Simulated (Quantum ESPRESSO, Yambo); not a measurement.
A series of runs on TePb (Fm-3m).

```
Te Pb
1.0
     0.00000    3.23100    3.23100
     3.23100    0.00000    3.23100
     3.23100    3.23100    0.00000
Te Pb
1 1
Direct
  0.50000 0.50000 0.50000
  0.00000 0.00000 0.00000
```

The cell and positions come from the Crystallography Open Database and are kept as given unless a step says otherwise. Spin-orbit coupling is left out unless a run names it.

G0W0 on PBE (4×4×4 mesh, Godby-Needs plasmon pole) with the screening cutoff raised and the other setting held. Program: Yambo 5.3.0.

| run | 1000 × cutoff^(−3/2) (eV^(−3/2)) | G0W0 gap (eV) |
| --- | --- | --- |
| 94 bands, screening to 306.1 eV | 0.1867 | 0.841 |
| 94 bands, screening to 244.9 eV | 0.2609 | 0.841 |
| 94 bands, screening to 197.3 eV | 0.3608 | 0.842 |
| 94 bands, screening to 61.2 eV | 2.089 | 0.763 |

Fit the values against 1000 × cutoff^(−3/2) by a straight line and predict the withheld run, 94 bands, screening to 95.2 eV (1000 × cutoff^(−3/2) = 1.077). How good is the prediction?

Least squares: the means are x = 0.7243 and y = 0.822 eV; Σ(x − x̄)(y − ȳ) = -0.1068 and Σ(x − x̄)² = 2.497, so the slope is -0.04276.

G0W0: 0.853 −0.0428 x eV, with an r.m.s. residual of 0.003 eV. It predicts 0.807 eV; the run gave 0.830 eV, a miss of +0.023 eV, 29 % of the range of the series. The form is too simple for this series: the cheapest rung is not yet where the law holds.

With all rows in place the slope between neighbours lies between -0.06569 and +0.002772, so the series is no line and its intercept is not to be trusted.

Bands and cutoff are coupled, so one setting never gives the basis limit.

Limits: not at the basis limit; model gap, bands may invert with spin-orbit coupling; no spin-orbit coupling; coarse k mesh.

Wall times in the study that this comes from, which may hold more runs than are used here (PBE, TePb, 2 atoms, cutoff 88 Ry), all on 4 MPI ranks of Arm Neoverse V1, shared host:

| program | run | k-mesh | bands | wall time |
| --- | --- | --- | --- | --- |
| Quantum ESPRESSO's pw.x | SCF | 6×6×6 | – | 18 s |
| Quantum ESPRESSO's pw.x | states at fixed density | 4×4×4 | 304 | 64 s |

Each time is that of one step. Some steps read the files of earlier runs, which need not all be listed here.

[Paths, hosts, dates, memory and timing lines, banners, echoed tables and standing remarks are left out of the program output.]

[Logs are printed without paths, hosts, clocks, repeated set-up lines and the standing remarks that a program may print on its own settings, such as how far it seeks lower states.]

[Runs of the session that timed out or met a known fault of the program may be left out.]

[Hosts, paths, dates, database ids (printed as entryN), source tags and the programs' standing remarks are cut or masked in the printed files.]

[This study's Quantum ESPRESSO runs used version 7.5.]
